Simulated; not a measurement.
# Simulated XPS, UPS and emission spectra of MgCl2O8, part 2 of 3

What would valence photoemission of MgCl2O8 look like, and what sets its shape?

DFT, PBEsol, plane-wave PAW, default files, scalar-relativistic (the session's first sound run).

So far: The starting structure; Self-consistent run, DOS and bands.

### 2. Self-consistent run, DOS and bands (continued)

Shapes are the site's partial DOS without matrix elements, which overweights lines from ligand s bands. Emission peaks, by row:

| line | energy (eV) | height (%) |
| --- | --- | --- |
| Cl K-beta | -19.95 | 100 |
| Cl K-beta | -7.348 | 77.84 |
| Cl K-beta, E along x | -20 | 103 |
| Cl K-beta, E along x | -7.448 | 77 |
| Cl K-beta, E along x | -2.748 | 13.34 |
| Cl K-beta, E along y | -20.1 | 102.4 |
| Cl K-beta, E along y | -7.348 | 83.23 |
| Cl K-beta, E along z | -19.8 | 101.2 |
| Cl K-beta, E along z | -6.948 | 77.15 |
| Cl K-beta, E along z | -3.548 | 9.475 |
| Cl L2,3 | -26.45 | 100 |
| Cl L2,3 | -9.748 | 35.85 |
| Mg L2,3 | -26.45 | 10.31 |
| Mg L2,3 | -20 | 28.52 |
| Mg L2,3 | -10.1 | 95.74 |
| Mg L2,3 | -7.898 | 100 |
| Mg L2,3 | -3.698 | 62.87 |
| Mg L2,3 | -0.6478 | 17.46 |
| O K | -9.748 | 6.892 |
| O K | -7.398 | 25.76 |
| O K | -3.298 | 69.93 |
| O K | -2.698 | 68.3 |
| O K | -0.3978 | 100 |
| O K, E along x | -9.748 | 7.443 |
| O K, E along x | -7.448 | 27.16 |
| O K, E along x | -3.248 | 71.54 |
| O K, E along x | -2.698 | 73.84 |
| O K, E along x | -0.3478 | 100.9 |
| O K, E along y | -9.748 | 7.762 |
| O K, E along y | -7.398 | 27.11 |
| O K, E along y | -3.348 | 68.45 |
| O K, E along y | -2.698 | 63.09 |
| O K, E along y | -0.3978 | 101 |
| O K, E along z | -9.748 | 5.47 |
| O K, E along z | -7.398 | 23.29 |
| O K, E along z | -6.798 | 24.1 |
| O K, E along z | -3.298 | 70.61 |
| O K, E along z | -0.3978 | 98.53 |

Valence density in the bc plane at fractional x = 0.272, with atoms of Cl and O within 0.2 Å of it. It is the smooth field of the valence electrons, not physical close to the nuclei.

Ten steps, logarithmic in the rise over the least value, from '0' (0.0 e/Å³) to '9' (6.5 e/Å³), each cell a mean:
```
111110012333100001244431
123321101111000000112211
134443211100000000000000
245665444320000000000000
246766677631000000000000
246657899852000100000000
357767799852111221000001
578766678642123443100012
799864345421235664200013
799852122111246875310013
577631001111235775210002
233310011111123443100001
011110123321111221000000
001112234442100000000000
012444456653100000000000
025776667753100000000000
137998765653100000000100
137998767764210000012211
135786567887410000234431
123444347998520001357642
111221236998520001468753
111100124776310001367652
```
Columns run along b (8.4 Å), rows up along c (7.9 Å). Atoms in or near the plane, at fractional coordinates: Cl at (0.17, 0.74), Cl at (0.33, 0.24), O at (0.08, 0.59), O at (0.42, 0.09), O at (0.34, 0.71), O at (0.16, 0.21).

Electrostatic potential energy in the bc plane at fractional x = 0.272, with atoms of Cl and O within 0.2 Å of it. With pseudopotentials it is smooth inside the atoms' cores, unlike the true potential.

Ten even steps from '_' (-48 eV) to '@' (11 eV), each cell a mean:
```
@@@@@@@@@@@@@@@@@@@@@@@@@@@@@@@@@@@@@@@@%%@@@@@@
@@@@@@@@@@@@@@@@@@@@@@@@@@@@@@@@@@@@@@@@@@@@@@@@
@@@@%%%%%%%%@@@@@@@@@@@@@@@@@@@@@@@@@@@@@@@@@@@@
@@%%##++==**%%%%@@@@@@@@@@@@@@@@@@@@@@@@@@@@@@@@
@@##==____..++++==##@@@@@@@@@@@@@@@@@@@@@@@@@@@@
@@##::______::____--%%@@@@@@@@@@@@@@@@@@@@@@@@@@
@@##--____..--____::%%@@@@@@@@@@@@@@@@@@@@@@@@@@
%%==::::--++**====**%%%%%%@@@@@@@@@@@@@@@@@@@@@@
**..__::##%%%%%%%%@@%%%%%%%%%%****@@@@@@@@@@@@@@
**....--%%@@@@@@@@@@@@%%%%%%**--==%%@@@@@@@@@@@@
%%++++##@@@@@@@@@@@@@@%%%%%%##==++%%@@@@@@@@@@@@
@@@@@@@@@@@@@@@@@@@@@@@@@@@@@@%%@@@@@@@@@@@@@@@@
@@@@@@@@@@@@@@@@@@@@@@@@@@@@@@@@@@@@@@@@@@@@@@@@
@@@@@@@@@@@@%%%%%%%%%%@@@@@@@@@@@@@@@@@@@@@@@@@@
@@@@@@@@@@%%##++==++%%@@@@@@@@@@@@@@@@@@@@@@@@@@
@@@@%%**==**==____..**%%@@@@@@@@@@@@@@@@@@@@@@@@
@@@@**..__....______++%%@@@@@@@@@@@@@@@@@@@@@@@@
@@@@++..__..::____..++%%@@@@@@@@@@@@@@@@@@@@@@@@
%%%%%%++==****==--..--**@@@@@@@@@@@@@@@@@@@@@@%%
%%%%@@%%%%@@%%%%++..__--%%@@@@@@@@@@@@%%**##%%%%
%%%%@@@@@@@@@@@@**::__--%%@@@@@@@@@@@@**--==%%%%
%%@@@@@@@@@@@@@@@@**==##@@@@@@@@@@@@@@##==++%%%%
```
Columns run along b (8.4 Å; values clipped at the 3rd and 97th percentile), rows up along c (7.9 Å). Atoms in or near the plane, at fractional coordinates: Cl at (0.17, 0.74), Cl at (0.33, 0.24), O at (0.08, 0.59), O at (0.42, 0.09), O at (0.34, 0.71), O at (0.16, 0.21).

ELF in the bc plane at fractional x = 0.272, with atoms of Cl and O within 0.2 Å of it. It is the smooth field of the valence electrons, not physical close to the nuclei.

Ten even steps from '_' (0.00) to '@' (0.86), each cell a mean:
```
____....______..==####**::________..**%%%%%%**..
__::----::________......____________..==++==..__
::--======::....::..____________________..______
::==**##**==--++####--__________________________
..==####****##%%@@@@##::________________________
..==**++==##%%****@@%%--________________________
==**####**##%%**++@@%%--____..::::::__________::
%%%%##%%##++**%%@@@@##..__--**####**--______..**
@@##++##**::::**%%##--__..**@@@@@@@@**..____--%%
@@%%##@@##..__::--::____::##@@@@@@@@##::____::##
%%@@@@@@##..____________..**@@@@@@@@##::____..++
==####**--______......____--##%%%%##==________..
__....________..::----..____--++++--____________
______........--======--..____....______________
__..++####====++##**++--..______________________
__==%%@@@@####**####**::..______________________
__**@@%%++##%%++==**++::..______________________
__++@@##++##%%****%%##++--..________..::::::..__
__==%%@@@@##++**%%%%##%%##==______..++##%%##++..
__..++%%%%==::==##**++@@@@**______--%%@@@@@@%%--
____..----..__==%%%%##@@@@**______++@@@@@@@@@@++
______________==%%@@@@@@##--______==%%@@@@@@%%==
```
Columns run along b (8.4 Å), rows up along c (7.9 Å). Atoms in or near the plane, at fractional coordinates: Cl at (0.17, 0.74), Cl at (0.33, 0.24), O at (0.08, 0.59), O at (0.42, 0.09), O at (0.34, 0.71), O at (0.16, 0.21).

The spectra weight each projected shell by its atomic cross section (Dirac–Hartree–Slater) and angular factor, for unpolarised light with the analyser at 54.7° from the beam. Broadening, on top of any smearing of the DOS itself: a Gaussian of 0.6 eV and a Lorentzian of 0.2 eV plus 0.05 times the binding energy (full widths), Fermi edge at 20 K. Curves are cut 10 eV under the photon energy, above any shell that the free atom's threshold puts out of reach, or at the lower edge of the window: 8.7 eV at 21.2 eV, 28 eV at 150 eV, 28 eV at 600 eV, 28 eV at 1486.7 eV and 28 eV at 5414.7 eV. A star in tables and legends marks shells that hold the states left over by the projection (2.0 % of the filled ones), a stand-in for orbitals that the files don't project on. Dipole terms alone, which is rough above 3 keV; no background, satellites or final-state effects.

How the area divides among the shells (%):

| shell | 21.2 eV | 150 eV | 600 eV | 1486.7 eV | 5414.7 eV |
| --- | --- | --- | --- | --- | --- |
| Cl 3s | 0.0 | 2.7 | 7.7 | 13.8 | 25.1 |
| Cl 3p | 6.5 | 8.0 | 12.2 | 10.9 | 6.3 |
| O 2s | 0.0 | 31.6 | 55.5 | 63.3 | 64.8 |
| O 2p | 93.4 | 57.4 | 24.2 | 11.6 | 3.3 |

At this level the gap is 5.94 eV on the path.

### 3. With LDA

This step: DFT, LDA, plane-wave PAW, default files, scalar-relativistic.

The run is repeated with LDA on the same cell, to see how much the levels hang on the functional.

The input, input.yaml:

```yaml
crystal:
  lattice:
    - [4.85705, 0.0, 0.0]
    - [0.0, 8.41719, 0.0]
    - [-3.7892867554, 0.0, 6.9011297876]
  atoms:
    - { symbol: Cl, position: [0.3101, 0.167, 0.7442] }
    - { symbol: Cl, position: [0.6899, 0.667, 0.7558] }
    - { symbol: Cl, position: [0.6899, 0.833, 0.2558] }
    - { symbol: Cl, position: [0.3101, 0.333, 0.2442] }
    - { symbol: Mg, position: [0.0, 0.5, 0.5] }
    - { symbol: Mg, position: [0.0, 0.0, 0.0] }
    - { symbol: O, position: [0.3005, 0.0797, 0.5882] }
    - { symbol: O, position: [0.6995, 0.5797, 0.9118] }
    - { symbol: O, position: [0.6995, 0.9203, 0.4118] }
    - { symbol: O, position: [0.3005, 0.4203, 0.0882] }
    - { symbol: O, position: [0.6143, 0.1507, 0.9192] }
    - { symbol: O, position: [0.3857, 0.6507, 0.5808] }
    - { symbol: O, position: [0.3857, 0.8493, 0.0808] }
    - { symbol: O, position: [0.6143, 0.3493, 0.4192] }
    - { symbol: O, position: [0.064, 0.1147, 0.7817] }
    - { symbol: O, position: [0.936, 0.6147, 0.7183] }
    - { symbol: O, position: [0.936, 0.8853, 0.2183] }
    - { symbol: O, position: [0.064, 0.3853, 0.2817] }
    - { symbol: O, position: [0.2717, 0.3351, 0.7119] }
    - { symbol: O, position: [0.7283, 0.8351, 0.7881] }
    - { symbol: O, position: [0.7283, 0.6649, 0.2881] }
    - { symbol: O, position: [0.2717, 0.1649, 0.2119] }
kpoints:
  mp_grid: { grid: [6, 4, 4] }
  band_path:
    path:
      - [0.0, 0.0, 0.0]
      - [0.0, 0.5, 0.0]
      - [0.0, 0.5, 0.5]
      - [0.0, 0.0, 0.5]
      - [0.0, 0.0, 0.0]
      - [-0.5, 0.0, 0.5]
      - [-0.5, 0.5, 0.5]
      - [0.0, 0.5, 0.0]
      - [-0.5, 0.5, 0.0]
      - [-0.5, 0.0, 0.0]
    npoints: 6
scf:
  occupations: { method: fermi_dirac, width: 0.02 }
  n_extra_bands: 40
hamiltonian:
  xc: lda
  pseudopotentials: { kind: paw }
output:
  forces: true
  stress: true
  dos:
    projected:
      site_lists:
        Cl1: [0, 1, 2, 3]
        Mg5: [4, 5]
        O7: [6, 7, 8, 9]
        O11: [10, 11, 12, 13]
        O15: [14, 15, 16, 17]
        O19: [18, 19, 20, 21]
    de: 0.05
    e_range: [-36, 12]
    nscf_kmesh: { grid: [10, 6, 6] }
  fatbands: true
```

Launch:

```bash
$ dft run input.yaml --threads 4 --pin off --max-ram 8192MiB --backend cpu --events-out ev --progress --plain --runs-dir out
```

Numbers of over 12 decimals in the logs are rounded to 6 here.

Log:

```text
[...]
Crystal: 22 atoms, lattice volume = 282.137 Å³
Basis set: ecut = 420 eV, 5525 PW (Γ)
Bands: 112, of which v1, the nominal top of the filled ones, is band 72 counted from 1 (71 counted from 0)
Symmetry: 4 space group operations
[...]
k-points: 42 of 96
[...]
SCF iter   1: F=—  HF=-16834.246220 eV  |F-HF|=—  |Δ(HF+E_count)|=         —  Δρ=1.33e-2  dr2=3.91e-1  ethr=1.77e-3  ⟨swp⟩=6.0  Hψ=22518  notcnv=0  defer=583
[...]
SCF iter   9: F=-16834.120021 eV  HF=-16834.120021 eV  |F-HF|=7.60e-9  |Δ(HF+E_count)|=   7.08e-8  Δρ=2.18e-6  dr2=1.80e-8  ethr=6.94e-11  ⟨swp⟩=13.6  Hψ=27344  notcnv=0
SCF 1 converged in 9 iterations: F = -16834.120021 eV  dr2 = 1.80e-8
[...]
NSCF: frozen V_eff on 55 k-points
[...]
SCF converged after 9 iterations
Free energy (F): -16834.120021 eV
[...]
Internal energy: -16834.120021 eV  (E = F + TS)
E sigma→0 (E₀):  -16834.120021 eV
Fermi energy:    4.829986 eV
[...]
--- Forces (eV/Å), atoms counted from 1 ---
  atom   1  Cl     0.76379661    -0.42535863     0.04033223
  atom   2  Cl    -0.76379661    -0.42535863    -0.04033223
  atom   3  Cl    -0.76379661     0.42535863    -0.04033223
  atom   4  Cl     0.76379661     0.42535863     0.04033223
  atom   5  Mg     0.00000000     0.00000000     0.00000000
  atom   6  Mg    -0.00000000    -0.00000000     0.00000000
  atom   7  O      0.13439357     0.41501542    -0.01719627
  atom   8  O     -0.13439357     0.41501542     0.01719627
  atom   9  O     -0.13439357    -0.41501542     0.01719627
  atom  10  O      0.13439357    -0.41501542    -0.01719627
  atom  11  O      0.09816960    -0.54922679     0.17700002
  atom  12  O     -0.09816960    -0.54922679    -0.17700002
  atom  13  O     -0.09816960     0.54922679    -0.17700002
  atom  14  O      0.09816960     0.54922679     0.17700002
  atom  15  O     -1.06117156    -0.57474552     0.77124168
  atom  16  O      1.06117156    -0.57474552    -0.77124168
  atom  17  O      1.06117156     0.57474552    -0.77124168
  atom  18  O     -1.06117156     0.57474552     0.77124168
  atom  19  O      0.04901474     0.97377241    -0.81599123
  atom  20  O     -0.04901474     0.97377241     0.81599123
  atom  21  O     -0.04901474    -0.97377241     0.81599123
  atom  22  O      0.04901474    -0.97377241    -0.81599123
  max |Σ_I F_I| component: 2.22e-16 eV/Å
--- Stress (GPa, compression-positive) ---
        0.573133       0.000000      -1.123386
        0.000000       0.032239       0.000000
       -1.123386       0.000000      -1.958921
  P = ⅓ Tr σ = -0.4512 GPa (-4.512 kbar)
--- Band table (eV; the first three rows and the last of 42) ---
  k-point 0: bands = [... 68 lower, 1.6300, 1.7645, 1.7805, 1.9075, 7.7121, 9.0520, 9.2565, 9.2578, ... 36 higher]
  k-point 1: bands = [... 68 lower, 1.6192, 1.7619, 1.8008, 1.8853, 7.9618, 9.0551, 9.1548, 9.2398, ... 36 higher]
  k-point 2: bands = [... 68 lower, 1.7056, 1.7056, 1.8414, 1.8414, 8.5235, 8.5235, 9.2883, 9.2883, ... 36 higher]
  k-point 41: bands = [... 68 lower, 1.7160, 1.7160, 1.7861, 1.7861, 9.0087, 9.0087, 9.0772, 9.0772, ... 36 higher]
```

Elapsed: 1.9 min, on 4 threads of Arm Neoverse V2, shared host; peak memory 2.2 GiB.

Numbers from this step:

| Quantity | Value |
| --- | --- |
| free energy | -16834.1200 eV |
| Fermi energy | 4.830 eV |
| pressure | -0.4512 GPa |
| gap on the k-mesh | 5.805 eV |
| share of occupied states in no projected shell | 0.0201 of the occupied states in the window |
| gap on the path | 5.805 eV |
| least direct gap on the path | 5.805 eV |

Electronic bands along the path, in eV, zero at the valence-band maximum; v1 is the highest filled band, c1 the lowest empty one:

| point | v4 | v3 | v2 | v1 | c1 |
| --- | --- | --- | --- | --- | --- |
| Γ | -0.28 | -0.14 | -0.13 | 0.00 | 5.80 |
| halfway | -0.28 | -0.17 | -0.17 | -0.06 | 6.02 |
| Z | -0.29 | -0.29 | -0.15 | -0.15 | 6.52 |
| halfway | -0.29 | -0.29 | -0.19 | -0.19 | 6.69 |
| D | -0.29 | -0.29 | -0.23 | -0.23 | 6.90 |
| halfway | -0.24 | -0.24 | -0.12 | -0.12 | 6.73 |
| B | -0.20 | -0.20 | -0.07 | -0.07 | 6.62 |
| halfway | -0.29 | -0.15 | -0.11 | -0.02 | 6.05 |
| Γ | -0.28 | -0.14 | -0.13 | 0.00 | 5.80 |
| halfway | -0.22 | -0.17 | -0.16 | -0.08 | 6.32 |
| A | -0.21 | -0.21 | -0.10 | -0.10 | 6.98 |
| halfway | -0.20 | -0.20 | -0.11 | -0.11 | 7.02 |
| E | -0.19 | -0.19 | -0.12 | -0.12 | 7.10 |
| halfway | -0.29 | -0.29 | -0.13 | -0.13 | 6.82 |
| Z | -0.29 | -0.29 | -0.15 | -0.15 | 6.52 |
| halfway | -0.28 | -0.28 | -0.11 | -0.11 | 6.93 |
| C2 | -0.22 | -0.22 | -0.05 | -0.05 | 6.93 |
| halfway | -0.24 | -0.19 | -0.07 | -0.03 | 6.70 |
| Y2 | -0.23 | -0.18 | -0.08 | -0.01 | 6.61 |

Of the projections kept (Cl s, Cl p, Mg s, O s, O p, not projected), the largest for each band there; the rest of the weight can lie on other orbitals:

| point | v4 | v3 | v2 | v1 | c1 |
| --- | --- | --- | --- | --- | --- |
| Γ | O p 0.99 | O p 0.99 | O p 0.99 | O p 0.99 | Mg s 0.41 |
| Z | O p 0.99 | O p 0.99 | O p 0.99 | O p 0.99 | Mg s 0.29 |
| D | O p 0.99 | O p 0.99 | O p 0.99 | O p 0.99 | O p 0.30 |
| B | O p 0.99 | O p 0.99 | O p 0.99 | O p 0.99 | O p 0.28 |
| Γ | O p 0.99 | O p 0.99 | O p 0.99 | O p 0.99 | Mg s 0.41 |
| A | O p 0.99 | O p 0.99 | O p 0.99 | O p 0.99 | O p 0.32 |

The DOS has structure finer than the step of the table below, so its rows give means over 2 eV, whole bins alone (the curve runs from -27.8 to 14.8 eV). Peaks (eV: height): total -26.3: 80, -20.0: 51.4, -19.8: 73.5, -19.5: 67.1; O 2p -3.5: 25.6, -2.6: 28.6, -2.2: 23.9, -0.2: 38.5; O 2s -26.3: 25.6, -20.0: 30.5, -19.8: 45.3, -19.5: 42.5; Cl 3p -20.0: 16.1, -19.8: 21.7, -19.5: 19.0, 8.4: 8.04; Mg 3p* 13.3: 12.1, 13.7: 11.0, 14.1: 10.9, 14.5: 12.6.

* holds the states left over by the projection beside any projected weight of its own. The DOS by E, zero at the valence-band maximum; means over each step; values in states/eV/cell:

| E (eV) | total | O 2p | O 2s | Cl 3p | Mg 3p* | Cl 3s | Mg 3s |
| --- | --- | --- | --- | --- | --- | --- | --- |
| -26 | 4.00 | 0.652 | 1.28 | 0.00213 | 5.9e-5 | 1.99 | 0.0242 |
| -24 | 0 | 0 | 0 | 0 | 0 | 0 | 0 |
| -22 | 0 | 0 | 0 | 0 | 0 | 0 | 0 |
| -20 | 12.0 | 0.800 | 7.38 | 3.56 | 2.9e-4 | 0.00316 | 0.0590 |
| -18 | 0 | 0 | 0 | 0 | 0 | 0 | 0 |
| -16 | 0 | 0 | 0 | 0 | 0 | 0 | 0 |
| -14 | 0 | 0 | 0 | 0 | 0 | 0 | 0 |
| -12 | 0 | 0 | 0 | 0 | 0 | 0 | 0 |
| -10 | 4.00 | 1.20 | 2.19 | 0.0408 | 0.0451 | 0.382 | 0.145 |
| -8 | 7.96 | 4.10 | 2.11 | 1.49 | 0.138 | 0.0119 | 0.108 |
| -6 | 4.04 | 2.01 | 1.24 | 0.688 | 0.0737 | 0.0196 | 0.00152 |
| -4 | 10.7 | 9.85 | 0.117 | 0.165 | 0.491 | 0.00528 | 0.0580 |
| -2 | 9.31 | 8.63 | 0.0700 | 0.151 | 0.449 | 0.00255 | 0.00608 |
| 0 | 12.0 | 11.9 | 0.0322 | 0.0136 | 0.0919 | 0.00178 | 0.00870 |
| 2 | 0 | 0 | 0 | 0 | 0 | 0 | 0 |
| 4 | 0 | 0 | 0 | 0 | 0 | 0 | 0 |
| 6 | 1.36 | 0.387 | 0.193 | 0.134 | 0.112 | 0.225 | 0.313 |
| 8 | 14.6 | 5.71 | 0.866 | 4.28 | 2.51 | 1.07 | 0.193 |
| 10 | 4.86 | 0.572 | 0.0750 | 0.221 | 3.18 | 0.123 | 0.688 |
| 12 | 7.01 | 0.253 | 0.0434 | 0.186 | 6.18 | 0.0533 | 0.295 |

Side by side:

| quantity | this run | base run | difference |
| --- | --- | --- | --- |
| gap on the path (eV) | 5.8046 | 5.944 | -0.139 |
| least direct gap on the path (eV) | 5.8046 | 5.944 | -0.139 |
| gap on the k-mesh (eV) | 5.8046 | 5.9440 | -0.139 |

The two runs differ clearly in the gap on the k-mesh: 5.80 eV against 5.94 eV.

At this level the gap is 5.80 eV on the path.

(Part 2 of 3 ends here.)

[Logs are printed without paths, hosts, clocks, repeated set-up lines and the standing remarks that a program may print on its own settings, such as how far it seeks lower states.]

[Hosts, paths, dates, database ids (printed as entryN), source tags and the programs' standing remarks are cut or masked in the printed files.]

[Maps of the electrostatic potential energy from the program leave out the sawtooth potential of an applied field or a dipole correction, so their vacuum need not be flat; work functions include it.]

[Peak lists hold at most the 14 tallest peaks of each spectrum; further lines can be left out.]
